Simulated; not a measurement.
# Sb_Zn-S_F (+1) in a 40-atom cell of KZnF3 (Pm-3m), part 2 of 2

How does the lattice of KZnF3 (Pm-3m) respond to Sb_Zn-S_F at charge +1, and which states lie at the filling edge? The model is a cell of 40 host atoms with 1 Zn and 1 F taken out and 1 Sb and 1 S put in.

Plane-wave PAW DFT, PBEsol; relaxation and single points of a defect supercell at fixed charge in a uniform background.

So far: Starting point; Relaxation, PBEsol.

### 2. Relaxation, PBEsol (continued)

Level of this step: plane-wave PAW DFT, PBEsol; relaxation of all atoms of a defect supercell at fixed charge in a uniform background.

The steps of the relaxation:

```
step  energy less that of the first step (eV)  largest force component (eV/Å)
   1                                   0.0000                          2.3554
   2                                  -1.1914                          1.0555
   3                                  -1.6648                          0.3377
   4                                  -1.8638                          0.3643
   5                                  -2.0221                          0.2634
   6                                  -2.1044                          0.2023
   7                                  -2.1235                          0.0340
   8                                  -2.1256                          0.0227
   9                                  -2.1262                          0.0305
  10                                  -2.1299                          0.0153
  11                                  -2.1299                          0.0153
  12                                  -2.1247                          0.0724
  13                                  -2.1322                          0.0221
  14                                  -2.1323                          0.0253
  15                                  -2.1343                          0.0102
  16                                  -2.1343                          0.0102
  17                                  -2.1348                          0.0103
  18                                  -2.1349                          0.0116
```

Relaxation step 12 was tried and not accepted.

The atoms that moved most (Å, from the sites as typed, ahead of the random displacement, the mean shift of all atoms taken out):

```
atom      dx      dy      dz  length
  S3   0.099  -0.205  -0.680   0.717
 F25  -0.600   0.093   0.009   0.608
 F23  -0.044   0.156   0.565   0.588
  K1   0.004  -0.386  -0.322   0.503
  F5   0.465   0.024   0.014   0.465
 F24  -0.422  -0.015  -0.048   0.425
  F4   0.312  -0.019   0.080   0.323
 F30   0.281  -0.150   0.044   0.322
```

The relaxed structure:

```xyz
40
Lattice="8.1038 0.0000 0.0000 0.0000 8.1038 0.0000 0.0000 0.0000 8.1038" Properties=species:S:1:pos:R:3 pbc="T T T"
K     0.0087   -0.3876   -0.3225
Zn    2.1262    2.0540    2.1455
S     0.1037    1.8193    1.3452
F     2.3428   -0.0211    2.1058
F     2.4955    2.0478    0.0135
K     0.1407   -0.0721    4.1020
Zn    2.0583    2.0250    6.1623
F    -0.0238    2.0250    6.2839
F     2.0195   -0.0194    6.0899
F     1.8316    2.0318    4.1562
K     0.0732    4.2830   -0.1833
Zn    2.0638    6.1120    2.0245
F    -0.0147    6.2015    2.0017
F     2.0569    4.1109    2.0684
F     2.0130    6.0837   -0.0286
K     0.1145    4.0975    4.0974
Zn    2.0428    6.0687    6.0441
F    -0.0010    6.0147    5.9300
F     2.0327    4.0630    6.1017
F     2.0465    6.0873    4.0547
K     3.9531   -0.1318   -0.0990
Sb    6.0405    2.0277    2.0392
F     4.0126    2.1804    2.5907
F     5.6603   -0.0166    1.9777
F     5.4825    2.1170    0.0086
K     3.9944   -0.0751    4.1870
Zn    6.0748    2.0201    6.1379
F     4.0940    2.0267    5.8039
F     6.0654   -0.0076    6.1815
F     6.3639    1.8738    4.0960
K     3.9459    4.2142   -0.0658
Zn    6.0797    6.1084    2.0227
F     4.0914    5.9319    1.9789
F     6.0950    4.1080    2.2660
F     6.1096    5.9878   -0.0114
K     3.9803    4.2084    4.1793
Zn    6.0679    6.0612    6.0324
F     4.0593    6.0775    6.0845
F     6.0901    4.0378    6.0093
F     6.0674    6.2165    4.0347
```

The largest force component ends at 0.0116 eV/Å, within the tolerance of 0.02 eV/Å. The energy fell by 2.13 eV, counted from the randomly displaced start.

The atoms nearest to the centre after the run:

```
atom  distance (Å)
Sb22         1.050
  S3         1.324
 F30         2.199
 F34         2.320
 F24         2.494
 F25         2.582
 F23         3.133
 K16         3.139
 Zn2         3.142
  K6         3.169
```

### 3. Levels and charges at this geometry

This run also reports how far each state near the gap is spread, and the spin density at the nuclei.

qp1_M1.point/input.yaml

```yaml
crystal:
  checkpoint: "../qp1_M1.relax.run"
  host: checkpoint
total_charge: 1
basis:
  ecutwfc: 420
  xc_grid: 2
hamiltonian:
  xc: pbesol
kpoints:
  mp_grid: { grid: [1, 1, 1], shift: [0.25, 0.25, 0.25] }
magnetization:
  spin_polarized: true
  initial_magnetization: 1
  spin_locking: { lock_magnetization: hard }
scf:
  occupations: { method: fixed }
  max_iter: 80
output:
  forces: true
  eigenvalues: true
  charged_corrections:
    epsilon: 2.43
    static_epsilon: 9.94
    defect_position: [0.875, 0.25, 0.25]
  eigenstates: { localisation: true }
  populations: true
  efg: {}
checkpoint:
  read: "../qp1_M1.relax.run"
  write: "../qp1_M1.point.run"
  compress: false
  write_wavefunctions: false
  write_every: 100000
```

The run is started by

```sh
$ dft run input.yaml --threads 2 --pin off --max-ram 3768MiB --backend cpu --events-out ev --progress --plain --runs-dir out
```

Numbers of over 12 decimals in the logs are rounded to 6 here.

Log:

```text
[...]
crystal.checkpoint: the structure is that of <dir>, a `relax` run, at its step 18: its result, under pbesol at a charge of 1 e; 40 atoms read, 0 with a starting moment; crystal.structure_sha256 for this input is
Sb: output.efg is read without spin–orbit coupling, which moves field gradients at and beside such atoms by some per cent and up to a factor of two; PAW files take it under magnetization.noncollinear and magnetization.spin_orbit
[...]
Crystal: 40 atoms, lattice volume = 532.195 Å³
Basis set: ecut = 420 eV, 10395 PW (Γ), exchange–correlation on 120×120×120 points (8 copies of the dense FFT grid, shifted against one another)
Bands: 209, of which v1, the nominal top of the filled ones, is band 169 counted from 1 (168 counted from 0)
Symmetry: 1 space group operations
[...]
k-points: 1
[...]
Stability of the state it starts from, as read at its close in the collinear treatment: not read negative (Ritz values of 1 − χ₀K, real part plus size of imaginary part, from 1.1 to 1.1, by its mixing steps under no symmetry); [...]
Starting moments: Σ|m| = 1 μB on 40 of 40 sites; this step starts from the density that it was given
[...]
SCF iter   1: F=—  HF=-60835.634631 eV  |F-HF|=—  |Δ(HF+E_count)|=         —  Δρ=6.76e-7 (↑6.74e-7 ↓6.76e-7)  dr2=9.01e-9  dr2_m=7.17e-11  M=1.000 μB ∫|m|=1.073 μB  β_m=0.30  ethr=8.45e-12  ⟨swp⟩=3.0  Hψ=1040  notcnv=0
[...]
SCF iter   2: F=-60835.634631 eV  HF=-60835.634631 eV  |F-HF|=2.84e-9  |Δ(HF+E_count)|=   1.41e-9  Δρ=4.37e-7 (↑4.37e-7 ↓4.36e-7)  dr2=4.87e-9  dr2_m=3.88e-11  M=1.000 μB ∫|m|=1.073 μB  ethr=2.67e-12  ⟨swp⟩=2.0  Hψ=737  notcnv=0
SCF 1 converged in 2 iterations: F = -60835.634631 eV  dr2 = 4.87e-9
[...]
SCF converged after 2 iterations
[...]
Magnetization: 1.0000 μB (169.0000 up, 168.0000 down)
Absolute magnetization: 1.0541 μB (∫|ρ↑−ρ↓|, with the PAW one-centre terms)
[...]
Per-site moments (μB) at R_I (Å): [(0.000605712, 1.037244), (0.018720, 0.801217), (0.144592, 0.902429), [... 37 left out ...]
Free energy (F): -60835.634631 eV
[...]
Internal energy: -60835.634631 eV  (E = F + TS)
E sigma→0 (E₀):  -60835.634631 eV
Fermi energy:    6.384321 (↑ 6.384321, ↓ 5.103386) eV
[...]
--- Forces (eV/Å), atoms counted from 1 ---
  atom   1  K      0.00461123     0.00891527     0.01160940
  atom   2  Zn    -0.00579200    -0.00848096     0.00851812
  atom   3  S     -0.00227530     0.00054374     0.00581770
  [... 2 atoms left out ...]
  atom   6  K      0.00454656     0.00325339    -0.00524451
  [... 9 atoms left out ...]
  atom  16  K     -0.00107448    -0.00375093    -0.00636638
  [... 5 atoms left out ...]
  atom  22  Sb     0.00509686    -0.00657316     0.00313888
  atom  23  F      0.00429628     0.00165706    -0.00555348
  atom  24  F     -0.00250849    -0.00600827    -0.00190587
  atom  25  F     -0.00220989     0.00040597    -0.00372166
  [... 4 atoms left out ...]
  atom  30  F      0.00129020     0.00179148     0.00459005
  [... 3 atoms left out ...]
  atom  34  F      0.00583792     0.00182030     0.00056329
  [... 6 atoms left out ...]
  max |Σ_I F_I| component: 3.51e-5 eV/Å
--- PAW observables at the nuclei: V_zz in 10²¹ V/m², potentials from the cell's mean, atoms counted from 1 ---
  [... 2 lines on atoms farther from the defect left out ...]
  atom   2  Zn V_zz =    -3.452965   η = 0.4300   by run symmetry: allowed
            electrostatic potential = -3942.171321 V   contact ρ = 166248.300847 e/Å³   contact ρ_s (e/Å³): all electrons +1.545373, valence +1.539042
  atom   3  S  V_zz =   +17.818720   η = 0.2690   by run symmetry: allowed
[...]
atom   6  K  V_zz =    -0.942495   η = 0.6538   by run symmetry: allowed
[...]
atom  16  K  V_zz =    -0.689483   η = 0.4365   by run symmetry: allowed
[...]
atom  22  Sb V_zz =   -25.388060   η = 0.0462   by run symmetry: allowed
[...]
atom  23  F  V_zz =   +11.784456   η = 0.1337   by run symmetry: allowed
[...]
atom  24  F  V_zz =   +11.924969   η = 0.0841   by run symmetry: allowed
[...]
atom  25  F  V_zz =   +11.495537   η = 0.0736   by run symmetry: allowed
[...]
atom  30  F  V_zz =   +11.495675   η = 0.0571   by run symmetry: allowed
[...]
atom  34  F  V_zz =   +11.668326   η = 0.1511   by run symmetry: allowed
[...]
--- Charged-cell corrections in eV (Makov–Payne, q = +1.000 e, ε = 2.430 of the electrons, 9.940 with the ions) ---
[...]
E_corr1          = +1.037362  (monopole, q²α_M/2εL)
  F Makov-Payne    = n/a  (the rows are of the electrons' constant alone; dft place-levels tells what screens the charge)
[...]
--- Band table (eV) ---
[...]
--- Löwdin populations: 40 sites ---
  site symbol       q [e]    m [muB]
     0      K      8.2062     0.0039
     1     Zn     10.4843     0.0216
     2      S      6.6326     0.2225
  [... 2 atoms left out ...]
     5      K      8.2017     0.0015
  [... 9 atoms left out ...]
    15      K      8.1975     0.0008
  [... 5 atoms left out ...]
    21     Sb     13.2472     0.3585
    22      F      7.5768     0.0919
    23      F      7.5840     0.0409
    24      F      7.5845     0.0487
  [... 4 atoms left out ...]
    29      F      7.5848     0.0419
  [... 3 atoms left out ...]
    33      F      7.5894     0.0467
  [... 6 atoms left out ...]
  spilling = 0.004826 (of n_electrons = 337.000000)
```

Elapsed: 29 s, on 2 threads of Arm Neoverse V1, shared host; peak memory 1.4 GiB; 56 s of CPU time.

States next to the filling edge at the first k-point, on the run's own zero (eigenstates.tsv). The participation number counts the atoms that a state is spread over, of 40; bands count from 0.

```
spin  band  energy (eV)  occupation  participation  largest share on  share
down   162        4.054        1.00           19.1                S3   0.12
down   163        4.259        1.00           15.2              Zn37   0.11
down   164        4.319        1.00           15.1              Zn17   0.12
down   165        4.390        1.00           17.2               Zn7   0.10
down   166        4.994        1.00            2.8                S3   0.58
down   167        5.103        1.00            2.1                S3   0.69
down   168        6.763        0.00            7.5              Sb22   0.25
down   169        9.652        0.00           28.3              Zn37   0.08
down   170       10.188        0.00           11.8              Sb22   0.22
down   171       10.389        0.00           14.0              Sb22   0.19
down   172       11.052        0.00           20.4              Sb22   0.12
  up   163        4.255        1.00           14.8              Zn37   0.12
  up   164        4.315        1.00           14.8              Zn17   0.12
  up   165        4.380        1.00           17.4               Zn7   0.10
  up   166        4.904        1.00            2.9                S3   0.58
  up   167        5.013        1.00            2.1                S3   0.68
  up   168        6.384        1.00            7.6              Sb22   0.25
  up   169        9.601        0.00           28.4              Zn37   0.07
  up   170       10.039        0.00           10.2              Sb22   0.24
  up   171       10.262        0.00           12.9              Sb22   0.20
  up   172       10.951        0.00           17.5              Sb22   0.14
  up   173       11.095        0.00           22.5              Zn12   0.11
```

Under PBEsol at one point at (¼, ¼, ¼), the highest filled state is spin up, spread over 8 of 40 atoms, and the lowest empty one, 0.38 eV above it, is spin down, spread over 7 of 40 atoms.

Löwdin populations of the atoms near the centre, and their excess over far atoms of the same element, which can also hold differences between inequivalent host sites (the log counts sites from 0):

```
atom  distance from the centre (Å)  electrons  excess
Sb22                          1.05     13.247       -
  S3                          1.32      6.633       -
 F30                          2.20      7.585  -0.128
 F34                          2.32      7.589  -0.123
 F24                          2.49      7.584  -0.129
 F25                          2.58      7.585  -0.128
 F23                          3.13      7.577  -0.136
 K16                          3.14      8.198   0.001
```

The largest moments in the atoms' spheres: S3 0.14, Sb22 0.14, F23 0.10, F25 0.05, F34 0.05, F30 0.05 μB.

Contact couplings A = (2/3) μ0 ge μB gN μN ρs / (2S h), for each element's most abundant magnetic isotope:

```
atom  isotope  distance from the centre (Å)  contact spin density (e/Å³)  A (MHz)
Sb22    121Sb                          1.05                         80.4  12825.1
 F23      19F                          3.13                         1.39    864.0
 F34      19F                          2.32                        0.701    437.1
 F25      19F                          2.58                        0.697    434.5
 F24      19F                          2.49                        0.615    383.7
 F30      19F                          2.20                        0.548    341.6
  F5      19F                          4.04                        0.238    148.2
  F4      19F                          3.93                        0.104     65.0
 Zn2     67Zn                          3.14                         1.55     64.2
 F10      19F                          3.55                       0.0619     38.6
```

### 4. A twin run

The same structure is run with another model, to see what that does to the forces and levels; the change is named below.

qp1_M1.try1/input.yaml

```yaml
crystal:
  lattice:
    - [8.10382899, 0.0, 0.0]
    - [0.0, 8.10382899, 0.0]
    - [0.0, 0.0, 8.10382899]
  atoms:
    - { symbol: K, position: [0.00107388, -0.04782462, -0.03979784] }
    - { symbol: Zn, position: [0.262371, 0.2534605, 0.26475607] }
    - { symbol: S, position: [0.01279711, 0.22450205, 0.16600113] }
[... 2 atom lines left out ...]
    - { symbol: K, position: [0.01735849, -0.00889771, 0.50617544] }
[... 4 atom lines left out ...]
    - { symbol: K, position: [0.00903462, 0.52851819, -0.02261788] }
[... 4 atom lines left out ...]
    - { symbol: K, position: [0.0141253, 0.50562165, 0.50561679] }
[... 5 atom lines left out ...]
    - { symbol: Sb, position: [0.74539424, 0.25021279, 0.25163873] }
    - { symbol: F, position: [0.49515147, 0.26906191, 0.31968738] }
    - { symbol: F, position: [0.69847502, -0.00204419, 0.2440451] }
    - { symbol: F, position: [0.67653072, 0.26123599, 0.00105869] }
[... 4 atom lines left out ...]
    - { symbol: F, position: [0.78529379, 0.23122032, 0.50544201] }
[... 3 atom lines left out ...]
    - { symbol: F, position: [0.75211167, 0.50691938, 0.27962386] }
[... 5 atom lines left out ...]
    - { symbol: F, position: [0.74870751, 0.76710606, 0.49787516] }
  host:
    repeats: [2, 2, 2]
    atoms:
      - { symbol: K, position: [0.0, 0.0, 0.0] }
      - { symbol: Zn, position: [0.5, 0.5, 0.5] }
      - { symbol: F, position: [0.0, 0.5, 0.5] }
      - { symbol: F, position: [0.5, 0.0, 0.5] }
      - { symbol: F, position: [0.5, 0.5, 0.0] }
total_charge: 1
basis:
  ecutwfc: 420
  xc_grid: 2
hamiltonian:
  xc: r2scan
kpoints:
  mp_grid: { grid: [1, 1, 1], shift: [0.25, 0.25, 0.25] }
magnetization:
  spin_polarized: true
  initial_magnetization: 1
  spin_locking: { lock_magnetization: hard }
scf:
  occupations: { method: fixed }
  max_iter: 80
output:
  forces: true
  eigenvalues: true
  charged_corrections:
    epsilon: 2.43
    static_epsilon: 9.94
    defect_position: [0.875, 0.25, 0.25]
```

Log:

```text
[...]
Warning: basis.ecutwfc = 420 eV is below the records' recommended 500 eV, and the density's cutoff is lower with it unless basis.ecutrho_ratio is high enough to keep the records' density cutoff: compare with a run at a higher cutoff
Warning: This run holds its total moment fixed (magnetization.spin_locking.lock_magnetization: hard) and mixes its density by anderson or broyden (scf.mixing.algorithm, typed or taken by auto). [...]
[...]
Crystal: 40 atoms, lattice volume = 532.195 Å³
Basis set: ecut = 420 eV, 10395 PW (Γ), exchange–correlation on 120×120×120 points (8 copies of the dense FFT grid, shifted against one another)
Bands: 209, of which v1, the nominal top of the filled ones, is band 169 counted from 1 (168 counted from 0)
Symmetry: 1 space group operations
[...]
k-points: 1
[...]
Starting moments: Σ|m| = 1 μB on 40 of 40 sites
[...]
SCF iter   1: F=—  HF=-61738.970515 eV  |F-HF|=—  |Δ(HF+E_count)|=         —  Δρ=8.66e-2 (↑8.35e-2 ↓8.66e-2)  dr2=1.24e2  dr2_τ=4.02e-1  dr2_m=1.11e-1  M=1.000 μB ∫|m|=1.057 μB  β_m=1.20  ethr=3.10e-3  ⟨swp⟩=6.0  Hψ=1460  notcnv=0  defer=76
[...]
SCF iter  17: F=-61694.305973 eV  HF=-61694.305973 eV  |F-HF|=2.75e-9  |Δ(HF+E_count)|=  6.55e-10  Δρ=6.28e-7 (↑6.00e-7 ↓6.28e-7)  dr2=4.58e-9  dr2_τ=1.36e-10  dr2_m=9.24e-11  M=1.000 μB ∫|m|=1.138 μB  ethr=6.03e-12  ⟨swp⟩=3.5  Hψ=1078  notcnv=0
SCF 1 converged in 17 iterations: F = -61694.305973 eV  dr2 = 4.58e-9
[...]
this state was not tested for a lower state beside it, because the mixer in use, unlike msr1, does not test its closes by its own steps (another_mixer; see scf.mixing.algorithm and scf.lower_state_search)
SCF converged after 17 iterations
Magnetization: 1.0000 μB (169.0000 up, 168.0000 down)
Absolute magnetization: 1.1170 μB (∫|ρ↑−ρ↓|, with the PAW one-centre terms)
[...]
Per-site moments (μB) at R_I (Å): [(0.000332838, 1.037244), (0.016339, 0.801217), (0.149969, 0.902429), [... 37 left out ...]
Free energy (F): -61694.305973 eV
[...]
Internal energy: -61694.305973 eV  (E = F + TS)
E sigma→0 (E₀):  -61694.305973 eV
Fermi energy:    6.296873 (↑ 6.296873, ↓ 4.848143) eV
[...]
--- Forces (eV/Å), atoms counted from 1 ---
  atom   1  K      0.01132151    -0.02497864    -0.00663783
  atom   2  Zn     0.10681147    -0.00223920     0.02475780
  atom   3  S     -0.32903373     0.01619289     0.16938545
  [... 2 atoms left out ...]
  atom   6  K     -0.00612338    -0.00685391     0.01209028
  [... 9 atoms left out ...]
  atom  16  K     -0.01905491    -0.00070832    -0.00746056
  [... 5 atoms left out ...]
  atom  22  Sb     0.07118793    -0.03835463    -0.02270503
  atom  23  F      0.00787838    -0.02470829    -0.01961314
  atom  24  F      0.03965288     0.08409963     0.01216571
  atom  25  F      0.03644767    -0.02139231     0.02395704
  [... 4 atoms left out ...]
  atom  30  F     -0.04519793     0.01627082    -0.07919028
  [... 3 atoms left out ...]
  atom  34  F      0.00622198    -0.03293226    -0.01593571
  [... 6 atoms left out ...]
  max |Σ_I F_I| component: 2.82e-2 eV/Å
[...]
E_corr1          = +1.037362  (monopole, q²α_M/2εL)
[...]
--- Band table (eV) ---
[...]
```

Elapsed: 74 s, on 2 threads; peak memory 1.6 GiB; 2.4 min of CPU time.

The change under test: hamiltonian.xc = "r2scan" (was "pbesol"). Keys that steer the run, such as step limits, occupations and the start, can differ too, as the input shows.

With another functional, other potentials or another cell content the total energies don't compare. The largest force component is 0.329 eV/Å, against 0.012 at the end of the first run.

From the caveats of place-levels on the PBEsol run of this state at one point at (¼, ¼, ¼), each cut to its opening words:

- charge +1 (1 μB): how wide its charge is, is not read beside other atoms or cores, and a band state would take no correction
- charge +1 (1 μB): its alignment with the host at atomic sites is doubtful: the mean over the far sites moves by +0.0711 eV from their farther parts to their nearer, more than [...]
- charge +1 (1 μB): its displacements don't fall off away from the defect: farther atoms stand 0.06 Å off the host's places

### 5. Results

```yaml
charge: +1
total_moment: 1.00 μB, locked in the input
energy_gained_in_the_first_finished_relaxation_of_this_state_as_set_up: 2.13 eV, from the randomly displaced start
largest_displacement_from_the_ideal_sites: 0.72 Å
atoms_nearest_to_the_centre: Sb 1.05, S 1.32, F 2.20, F 2.32, F 2.49, F 2.58 Å
correction_by_place_levels_image_charge_and_alignment_pbesol: 0.83 eV
highest_filled_state_at_the_first_k_point: spin up, spread over 8 of 40 atoms
lowest_empty_state_at_the_first_k_point: 0.38 eV above it, spin down, spread over 7 of 40 atoms
largest_moment_in_an_atom_s_sphere: 0.14 μB on S3; 1 other comes within a tenth of that
largest_contact_hyperfine_coupling: 12825 MHz (121Sb, Sb22)
```

What this shows: At charge +1 the cell relaxes by 2.13 eV from its start (a figure that depends in part on that start) in its first finished relaxation; after the last one (PBEsol) atoms stand up to 0.72 Å from the ideal sites; at the first k-point the highest filled state is spread over 8 of 40 atoms and the lowest empty one lies 0.38 eV above it. place-levels (PBEsol) holds charge +1 at 1 μB, and puts (+1/0) at 1.34 eV above the valence top, with a gap of 3.71 eV. The energy fell by 2.135 eV from the randomly displaced start; against the sites as typed, S3 ends farthest off, by 0.72 Å, once the mean shift is taken out. Keep in mind: one k-point off the zone centre stands for the whole zone; the images are only 8.1 Å apart; PBEsol makes the gap too small and tends to spread out bound carriers; spin–orbit coupling, which can matter with heavy atoms, is left out.

[Logs are printed without paths, hosts, clocks, repeated set-up lines and the standing remarks that a program may print on its own settings, such as how far it seeks lower states.]

[Hosts, paths, dates, database ids (printed as entryN), source tags and the programs' standing remarks are cut or masked in the printed files.]

[A defect's name tells the site on which it was built; relaxed atoms can leave that site.]

[For some hosts the program warned that the k-mesh of the response run may be too coarse for force constants and the static dielectric constant; such warnings are not shown here.]
